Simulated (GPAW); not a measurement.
BaF2 (Frankdicksonite), treated twice.

The structure is cubic, space group Fm-3m (No. 225). The conventional cell has a = 6.200 Å, b = 6.200 Å, c = 6.200 Å, α = 90.00°, β = 90.00°, γ = 90.00°. Nearest to Ba lie 8 F at 2.68 Å. Nearest to F lie 4 Ba at 2.68 Å. Farther neighbours and most contacts between anions are not listed.

```xyz
3
Lattice="0.0000 3.1001 3.1001 3.1000 0.0000 3.1000 3.1001 3.1001 0.0000" Properties=species:S:1:pos:R:3 pbc="T T T"
Ba    0.0000    0.0000    0.0000
F     1.5500    1.5500    1.5500
F     4.6501    4.6501    4.6501
```

The cell and positions come from the Crystallography Open Database and are kept as given unless a step says otherwise. Spin-orbit coupling is left out unless a run names it.

The first (GPAW, G0W0 on PBE, PAW, 4×4×4 mesh, 135 bands, screening to 100 eV, Godby-Needs plasmon pole) moved the gap on the mesh from 6.78 eV to 9.35 eV.

Q: What gap does the second give (GPAW, G0W0 with rALDA vertex on PBE, PAW, 4×4×4 mesh, 62 bands, screening to 60 eV, Godby-Needs plasmon pole)?

9.82 eV, that is +0.47 eV from the first. 

These stock PAW sets were not made for GW.

In the G0W0 with rALDA vertex run levels were corrected at 2 k points alone, so a gap called «on the mesh» is the least over those, and an edge elsewhere would be missed.

Measured cost of this study's runs, whether or not they are used above (GPAW, PBE, BaF2, 3 atoms, k-mesh 4×4×4, cutoff 600 eV), all on 4 MPI ranks of Arm Neoverse V2, shared host:

| run | bands | screening cutoff | frequencies | wall time |
| --- | --- | --- | --- | --- |
| states at fixed density | 145 | – | – | 16 s |
| GW | 135 | 100 eV | plasmon pole | 2.1 min |
| GW | 62 | 60 eV | plasmon pole | 30 s |

Each time is that of one step. Some steps read the files of earlier runs, which need not all be listed here.

[Paths, hosts, dates, memory and timing lines, banners, echoed tables and standing remarks are left out of the program output.]

[Logs are printed without paths, hosts, clocks, repeated set-up lines and the standing remarks that a program may print on its own settings, such as how far it seeks lower states.]

[Runs of the session that timed out or met a known fault of the program may be left out.]

[Hosts, paths, dates, database ids (printed as entryN), source tags and the programs' standing remarks are cut or masked in the printed files.]
